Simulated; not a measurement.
# Angle-resolved view of the (100) face of ScSi2 (12-atom slab), part 2 of 2

Wanted: the bands by layer, the work function or ionisation potential, and valence spectra of the (100) face of ScSi2 (12-atom slab).

DFT, PBEsol, plane-wave PAW, default files, scalar-relativistic.

So far, work function, upper face (eV): step 3 (relaxing the atoms) 4.58.

### Step 4. Layer-resolved bands, DOS and potential (continued)

Maxima picked by a test of local sharpness, so broad peaks and shoulders can be missing; peaks within 0.45 eV of a curve's cut are left out. Valence peaks, by row, the first 40 of 51 rows:

```csv
photon energy (eV),binding energy (eV),height (% of the maximum within 13 eV),main shell,its share (%)
21.2,10.45,6.23,Sc 3d,61.75
21.2,9.4,9.013,Sc 3d,65.29
21.2,8.2,12.17,Sc 3d,61.38
21.2,6.85,12.8,Sc 3d,65.07
21.2,5.6,15.1,Sc 3d,65.7
21.2,4.8,15.92,Sc 3d,71.46
21.2,2.7,75.7,Sc 3d,79.55
21.2,2.15,59.47,Sc 3d,86.77
21.2,1.55,79.33,Sc 3d,89.96
21.2,0.85,100,Sc 3d,92.07
21.2,0.1,67.3,Sc 3d,91.67
100,28.25,199.8,Sc 3p,99.51
100,11,9.549,Si 3s,56.64
100,9.35,15.64,Si 3s,57.47
100,8.2,24.36,Si 3s,63.13
100,6.9,24.48,Si 3s,62.55
100,5.6,20.89,Si 3s,43.34
100,2.75,100,Si 3p,48.49
100,1.55,77.6,Sc 3d,53.9
100,0.85,91.65,Sc 3d,61.11
100,0.1,60.34,Sc 3d,61.97
1487,28.25,1592,Sc 3p,99.87
1487,11.1,61.72,Si 3s,87.65
1487,9.4,53.25,Si 3s,86.47
1487,8.3,70.95,Si 3s,86.26
1487,6.9,56.74,Si 3s,81.59
1487,5.6,53.67,Si 3s,61.39
1487,2.85,100,Si 3s,49.59
1487,1.5,42.83,Si 3p,44.2
1487,0.8,45.08,Si 3p,42.67
1487,0.1,39.98,Si 3s,39.5
5415,28.25,1237,Sc 3p,99.82
5415,11.1,100,Si 3s,91.56
5415,9.4,77.61,Si 3s,92.38
5415,8.3,99.03,Si 3s,93.17
5415,6.9,72.09,Si 3s,90.3
5415,5.6,63.51,Si 3s,75.66
5415,2.85,94.61,Si 3s,72.21
5415,1.5,33.25,Si 3s,56.28
5415,0.8,32.55,Si 3s,56.91
```

The planar mean, electrostatic potential oscillates, so the rows of the table below give means over windows of 1 Å about each position, cut where the curve ends. Its maxima inside the range that stand out by 2 % of the span (Å: eV): 7.1: -5.25, 9.4: -4.68, 10.7: -7.24, 12.8: -8.34, 14.9: -7.24, 16.2: -4.68, 18.5: -5.25. Its minima: 6.4: -6.73, 8.3: -10.8, 10.1: -8.06, 11.2: -9.69, 14.4: -9.69, 15.5: -8.06, 17.4: -10.8, 19.2: -6.73.

From the Fermi level. Planar mean, electrostatic potential against z; means over each step:

```csv
z (Å),"planar mean, electrostatic potential (eV)"
0,4.56
1,4.56
2,4.56
3,4.56
4,4.50
5,3.57
6,-3.32
7,-6.15
8,-10.1
9,-6.95
10,-7.25
11,-8.58
12,-9.34
13,-8.76
14,-9.48
15,-7.90
16,-6.18
17,-9.09
18,-8.56
19,-6.03
20,0.0785
21,4.22
22,4.54
23,4.56
24,4.56
25,4.56
```

The intensity has structure finer than the step of the table below, so its rows give means over 1 eV, whole bins alone (the curve runs from -30.0 to 1.43 eV). Peaks (eV: height): Si K-beta -2.9: 99.9; Si K-beta, E along x -2.8: 81.4; Si K-beta, E along y -2.9: 139; Si K-beta, E along z -5.5: 65.9, -2.9: 79.6; Si L2,3 -11.1: 100.0, -8.4: 94.3, -6.9: 62.1, -2.9: 64.4.

Shapes are the site's partial DOS without matrix elements, which overweights lines from ligand s bands. Intensity against emission energy less the core level's binding energy, zero at the Fermi level; means over each step; values in % of the unpolarised maximum:

```csv
emission energy less the core level's binding energy (eV),Si K-beta,"Si K-beta, E along x","Si K-beta, E along y","Si K-beta, E along z","Si L2,3",Sc L-alpha
-29,1.47,1.42,1.82,1.15,0.709,0.127
-28,2.11,2.05,2.63,1.64,1.15,0.193
-27,0.770,0.756,0.936,0.618,0.315,0.0736
-26,0.344,0.342,0.390,0.300,0.169,0.0473
-25,0.241,0.243,0.253,0.226,0.149,0.0440
-24,0.210,0.215,0.207,0.209,0.154,0.0456
-23,0.206,0.213,0.192,0.214,0.170,0.0493
-22,0.216,0.225,0.191,0.230,0.195,0.0545
-21,0.235,0.248,0.200,0.257,0.230,0.0613
-20,0.264,0.281,0.215,0.294,0.280,0.0700
-19,0.303,0.326,0.238,0.345,0.349,0.0813
-18,0.358,0.390,0.267,0.416,0.453,0.0962
-17,0.435,0.482,0.306,0.518,0.616,0.117
-16,0.551,0.623,0.357,0.673,0.903,0.147
-15,0.745,0.866,0.428,0.942,1.51,0.197
-14,1.17,1.40,0.540,1.55,3.70,0.305
-13,2.64,3.41,0.804,3.71,23.6,0.785
-12,6.59,9.04,1.24,9.49,62.6,2.35
-11,11.7,16.8,1.67,16.5,94.7,5.28
-10,13.1,19.3,1.91,18.0,70.3,5.98
-9,18.9,19.8,2.64,34.2,79.3,7.26
-8,21.2,22.7,4.13,36.7,71.4,7.60
-7,27.1,29.0,11.0,41.4,55.0,8.40
-6,45.1,48.6,31.4,55.2,46.4,11.8
-5,57.8,56.8,63.1,53.5,28.6,15.9
-4,61.8,53.8,97.9,33.6,18.0,23.8
-3,92.4,75.2,133,69.1,54.6,62.8
-2,66.7,55.7,106,38.5,23.6,74.2
-1,47.7,44.7,68.8,29.2,17.4,93.7
0,24.8,22.6,31.6,18.7,12.8,45.2
```

Sums over each group's atoms; left-over states aren't shared out by site. Site centres, by row:

```csv
group,element,shell,occupied states,centre of occupied part (eV),centre up to the window's top (eV)
layer 1,Si,3s,1.613,-6.14,-5.926
layer 1,Si,3p,2.619,-2.609,-1.88
layer 2,Sc,4s,0.427,-6.513,-5.34
layer 2,Sc,3p,5.928,-28.26,-28.26
layer 2,Sc,3d,1.996,-2.606,-1.12
layer 3,Si,3s,1.149,-8.742,-8.033
layer 3,Si,3p,2.991,-4.9,-4.448
middle,Sc,4s,0.7646,-7.376,-5.621
middle,Sc,3p,11.83,-28.28,-28.28
middle,Sc,3d,4.311,-2.886,-1.426
middle,Si,3s,2.136,-9.509,-8.386
middle,Si,3p,6.067,-5.507,-5.034
other layers,Si,3s,5.09,-7.888,-7.291
other layers,Si,3p,11.69,-4.359,-3.769
other layers,Sc,4s,0.427,-6.513,-5.34
other layers,Sc,3p,5.928,-28.26,-28.26
other layers,Sc,3d,1.996,-2.606,-1.12
```

Recipe: projected DOS times atomic cross section and asymmetry factor (linear light, 54.7° from the polarisation), occupied states only, Fermi edge at 77 K, a Lorentzian width of 0.05 eV growing by 0.03 eV per eV of binding energy, and a resolution of 0.1 eV. Each atom is damped by exp[−depth/(λ cos θ)], θ = 75° from the normal, λ from the universal curve. Curves are cut 10 eV under the photon energy, above any shell that the free atom's threshold puts out of reach, or at the lower edge of the window: 11.2 eV at 21.2 eV, 30 eV at 100 eV, 30 eV at 1486.7 eV, 30 eV at 5414.7 eV and 30 eV at 5950 eV. A star in tables and legends marks shells that hold the states left over by the projection (1.2 % of the filled ones), a stand-in for orbitals that the files don't project on. Matrix elements of the solid and inelastic losses aren't modelled, nor non-dipole terms, which matter above 3 keV.

How the area divides among the shells (%):

```csv
shell,21.2 eV,100 eV,1486.7 eV,5414.7 eV,5950 eV
Si 3s,5.0,12.8,14.1,25.1,26.2
Si 3p,12.6,21.4,5.2,2.9,2.8
Sc 4s,0.4,0.3,0.8,2.0,2.2
Sc 3p,0.0,41.8,78.6,69.6,68.6
Sc 3d,81.9,23.7,1.1,0.3,0.2
```

Cross sections used, in Mb an electron:

```csv
shell,21.2 eV,100 eV,1486.7 eV,5414.7 eV,5950 eV
Si 3s,0.13,0.076,5.3e-4,2.1e-5,1.6e-5
Si 3p,0.15,0.070,8.8e-5,1.1e-6,7.5e-7
Sc 4s,0.085,0.021,2.0e-4,1.1e-5,8.6e-6
Sc 3p,-,0.22,0.0015,2.8e-5,2.0e-5
Sc 3d,3.1,0.33,5.7e-5,2.6e-7,1.7e-7
```

Regions along c: top from 16.3 to 23.3 Å, middle from 9.9 to 15.8 Å.

States with weight above 0.08 nearest the zero at X of the zone, within the window kept, -8.0 to 1.6 eV (levels that the program groups as degenerate share a row):

```csv
E (eV),"weight, total","weight, top","weight, middle"
-5.67,2.00,0.41,1.12
-3.45,2.00,0.60,0.74
-2.67,2.00,0.04,1.84
-2.64,2.00,0.74,0.39
-2.02,2.00,0.91,0.08
-1.32,2.00,0.50,0.93
-0.32,2.00,0.30,1.17
-0.01,2.00,0.65,0.60
0.88,2.00,0.47,0.94
1.01,2.00,0.66,0.64
```

States with weight above 0.08 nearest the zero at Γ of the zone, within the window kept, -8.0 to 1.6 eV (levels that the program groups as degenerate share a row):

```csv
E (eV),"weight, total","weight, top","weight, middle"
-1.15,1.00,0.43,0.09
0.08,1.00,0.47,0.05
0.10,1.00,0.48,0.03
0.58,1.00,0.24,0.48
0.78,1.00,0.46,0.07
0.78,1.00,0.47,0.06
0.88,1.00,0.16,0.52
1.07,1.00,0.03,0.94
1.07,1.00,0.22,0.56
1.11,1.00,0.20,0.50
```

States with weight above 0.08 nearest the zero at Y of the zone, within the window kept, -8.0 to 1.6 eV (levels that the program groups as degenerate share a row):

```csv
E (eV),"weight, total","weight, top","weight, middle"
-0.85,1.00,0.21,0.58
-0.81,1.00,0.26,0.46
-0.74,1.00,0.13,0.72
-0.02,1.00,0.43,0.11
0.20,1.00,0.28,0.36
0.31,1.00,0.21,0.47
0.37,1.00,0.30,0.36
0.41,1.00,0.24,0.35
0.65,1.00,0.05,0.88
1.32,1.00,0.32,0.30
```

States with weight above 0.08 nearest the zero at S of the zone, within the window kept, -8.0 to 1.6 eV (levels that the program groups as degenerate share a row):

```csv
E (eV),"weight, total","weight, top","weight, middle"
-5.31,2.00,0.33,1.24
-4.29,2.00,0.07,1.75
-3.56,2.00,0.64,0.41
-3.21,2.00,0.31,1.07
-2.42,2.00,0.82,0.32
-2.28,2.00,0.89,0.18
-1.82,2.00,0.92,0.08
0.20,2.00,0.37,1.18
1.41,2.00,0.44,1.04
1.43,2.00,0.66,0.65
```

The largest force component on a free atom is 0.030 eV/Å, so the atoms are at rest for these settings too. At the Fermi level the DOS is 6.47 states/eV a cell, and on the broadened curves Sc 3d holds 40 % of the total there.

### Step 5. A slab without images along the normal

Cutting the Coulomb interaction along the normal removes the images by another route.

File input.yaml:

```yaml
crystal:
  lattice:
    - [3.66, 0.0, 0.0]
    - [0.0, 3.87, 0.0]
    - [0.0, 0.0, 25.6220609189]
  atoms:
    - { symbol: Si, position: [0.5, 0.5, 0.7515955527] }
    - { symbol: Sc, position: [0.0, 0.0, 0.698235351] }
    - { symbol: Si, position: [0.5, 0.5, 0.6631501256] }
    - { symbol: Si, position: [0.0, 0.5, 0.6098806644] }
    - { symbol: Sc, position: [0.5, 0.0, 0.561853982] }
    - { symbol: Si, position: [0.0, 0.5, 0.520617994] }
    - { symbol: Si, position: [0.5, 0.5, 0.479382006] }
    - { symbol: Sc, position: [0.0, 0.0, 0.438146018] }
    - { symbol: Si, position: [0.5, 0.5, 0.3901193356] }
    - { symbol: Si, position: [0.0, 0.5, 0.3368498744] }
    - { symbol: Sc, position: [0.5, 0.0, 0.301764649] }
    - { symbol: Si, position: [0.0, 0.5, 0.2484044473] }
  periodic: [true, true, false]
kpoints:
  mp_grid: { grid: [10, 10, 1] }
scf:
  occupations: { method: fermi_dirac, width: 0.05 }
  n_extra_bands: 13
hamiltonian:
  xc: pbesol
  pseudopotentials: { kind: paw }
output:
  forces: true
  write_potential: true
  volumetric_format: []
  dos:
    projected: true
    de: 0.05
    e_range: [-30, 12]
    method: { smearing: { sigma: 0.15, scheme: gaussian } }
```

Launch:

```sh
$ dft run input.yaml --threads 4 --pin off --max-ram 8192MiB --backend cpu --events-out ev --progress --plain --runs-dir out
```

Elapsed: 11 s, on 4 threads of AMD EPYC 9B45 (Zen 5), shared host; peak memory 2 GiB.

Numbers from this step:

* Fermi energy: -4.565 eV

The DOS has structure finer than the step of the table below, so its rows give means over 1 eV, whole bins alone (the curve runs from -30.0 to 1.32 eV). Peaks (eV: height): total -28.3: 80.1, -2.8: 10.5; Si 3p -5.6: 3.59, -4.8: 3.86, -2.8: 6.87, 0.1: 2.94; Sc 3d -2.8: 2.08, -1.5: 2.50, -0.8: 2.94, 1.1: 6.14; Si 3s -11.1: 1.98, -10.5: 1.74, -9.5: 1.50, -8.2: 1.86; Sc 4s -11.4: 0.269, -5.6: 0.237, -4.9: 0.270, -3.5: 0.215.

* holds the states left over by the projection beside any projected weight of its own. The DOS by E, zero at the Fermi level; means over each step; values in states/eV/cell:

```csv
E (eV),total,Si 3p,Sc 3d,Si 3s,Sc 4s,Sc 4p*,Sc 3p
-29,1.00,0.0119,3.8e-4,0.00198,5.4e-4,0,0.989
-28,23.0,0.238,0.00840,0.0334,0.0118,0,22.7
-27,0,0,0,0,0,0,0
-26,0,0,0,0,0,0,0
-25,0,0,0,0,0,0,0
-24,0,0,0,0,0,0,0
-23,0,0,0,0,0,0,0
-22,0,0,0,0,0,0,0
-21,0,0,0,0,0,0,0
-20,0,0,0,0,0,0,0
-19,0,0,0,0,0,0,0
-18,0,0,0,0,0,0,0
-17,0,0,0,0,0,0,0
-16,0,0,0,0,0,0,0
-15,0,0,0,0,0,0,0
-14,0,0,0,0,5.5e-7,0,0
-13,0.468,0.0416,0.00607,0.305,0.111,0.00371,0
-12,1.42,0.235,0.0414,0.945,0.178,0.0192,0
-11,2.59,0.615,0.131,1.63,0.175,0.0372,0
-10,1.66,0.479,0.127,0.992,0.0428,0.0212,0
-9,2.40,0.895,0.164,1.21,0.102,0.0265,0
-8,2.23,0.895,0.169,1.10,0.0434,0.0228,0
-7,2.23,1.12,0.183,0.854,0.0584,0.0161,0
-6,3.35,2.22,0.253,0.685,0.155,0.0353,0
-5,3.81,2.83,0.344,0.399,0.183,0.0540,0
-4,3.27,2.44,0.420,0.191,0.152,0.0694,0
-3,8.22,5.36,1.59,0.911,0.179,0.191,0
-2,5.00,2.79,1.65,0.293,0.0943,0.183,0
-1,5.05,2.21,2.28,0.249,0.0757,0.242,0
0,5.70,2.27,2.42,0.507,0.137,0.371,0
```

The planar mean, electrostatic potential oscillates, so the rows of the table below give means over windows of 2 Å about each position, cut where the curve ends. Its maxima inside the range that stand out by 2 % of the span (Å: eV): 7.0: -5.18, 9.4: -4.62, 10.6: -7.22, 12.8: -8.34, 15.0: -7.22, 16.3: -4.63, 18.6: -5.18. Its minima: 6.5: -6.79, 8.1: -10.8, 10.2: -8.04, 11.3: -9.73, 14.3: -9.73, 15.4: -8.04, 17.5: -10.8, 19.1: -6.79.

From the Fermi level. Planar mean, electrostatic potential against z; means over each step:

```csv
z (Å),"planar mean, electrostatic potential (eV)"
0,4.56
2,4.56
4,4.43
6,-2.43
8,-8.77
10,-6.87
12,-9.15
14,-9.04
16,-6.94
18,-8.33
20,-0.543
22,4.52
24,4.56
26,4.56
28,4.56
30,4.56
32,4.56
34,4.56
36,4.56
38,4.56
40,4.56
42,4.56
44,4.56
46,4.56
48,4.56
```

The two runs compared:

```csv
quantity,this run,base run,difference
"work function, upper face (eV)",4.5646,4.5647,-1.0e-4
"work function, lower face (eV)",4.5646,4.5647,-1.0e-4
DOS at the Fermi level (states/eV/cell),6.466,6.4659,1.0e-4
```

The work function move by 0.00 eV at most against the base run, so this change doesn't matter for them.

### Step 6. Summary of results

| Quantity | Value |
| --- | --- |
| work function | 4.56 eV |
| states held at the top | 0.08 eV at Γ (47 % on each face); 0.10 eV at Γ (48 % on each face); 0.78 eV at Γ (47 % on each face); 1.55 eV at Γ (47 % on each face) |
| Sc 3d centre of the filled part above −10 eV, from the plotted curve, middle | -2.51 eV |

The Fermi level of the (100) face of ScSi2 (12-atom slab) lies 4.56 eV below the vacuum. 6 levels of weight over 0.3 between −3.0 and 1.6 eV at the labelled points keep to the outer layers (over 36 % in the top region, under 6 % in the middle), as surface states do; of these the nearest to the zero is at 0.08 eV (Γ), an empty state that only inverse or two-photon photoemission would see. At 21.2 eV the valence spectrum has its highest listed peaks within 10.8 eV at 0.1 eV (Sc 3d), 0.8 eV (Sc 3d), 1.6 eV (Sc 3d), 2.1 eV (Sc 3d) and 2.7 eV (Sc 3d). At 1486.7 eV the valence spectrum has its highest listed peaks within 13 eV at 2.9 eV (mixed, Si 3s leading), 5.6 eV (Si 3s), 6.9 eV (Si 3s), 8.3 eV (Si 3s) and 11.1 eV (Si 3s), and the deeper Sc 3p line at 28.2 eV is higher still (without the spin–orbit splitting that a measurement shows). The shell named is the one with most of the intensity, cross sections included, not always the one with most states there. In the main run, from 1486.7 eV towards hard X-rays the Si 3s share grows by 12 points, as its cross section falls more slowly with photon energy than those of the shells it gains on. With Coulomb interaction cut along the normal, the work function stays within 0.02 eV. The slab's own atoms span 12.9 Å, so bulk bands appear as a few quantum-well levels, and states of the two faces can mix.

[Logs are printed without paths, hosts, clocks, repeated set-up lines and the standing remarks that a program may print on its own settings, such as how far it seeks lower states.]

[Hosts, paths, dates, database ids (printed as entryN), source tags and the programs' standing remarks are cut or masked in the printed files.]

[Maps of the electrostatic potential energy from the program leave out the sawtooth potential of an applied field or a dipole correction, so their vacuum need not be flat; work functions include it.]
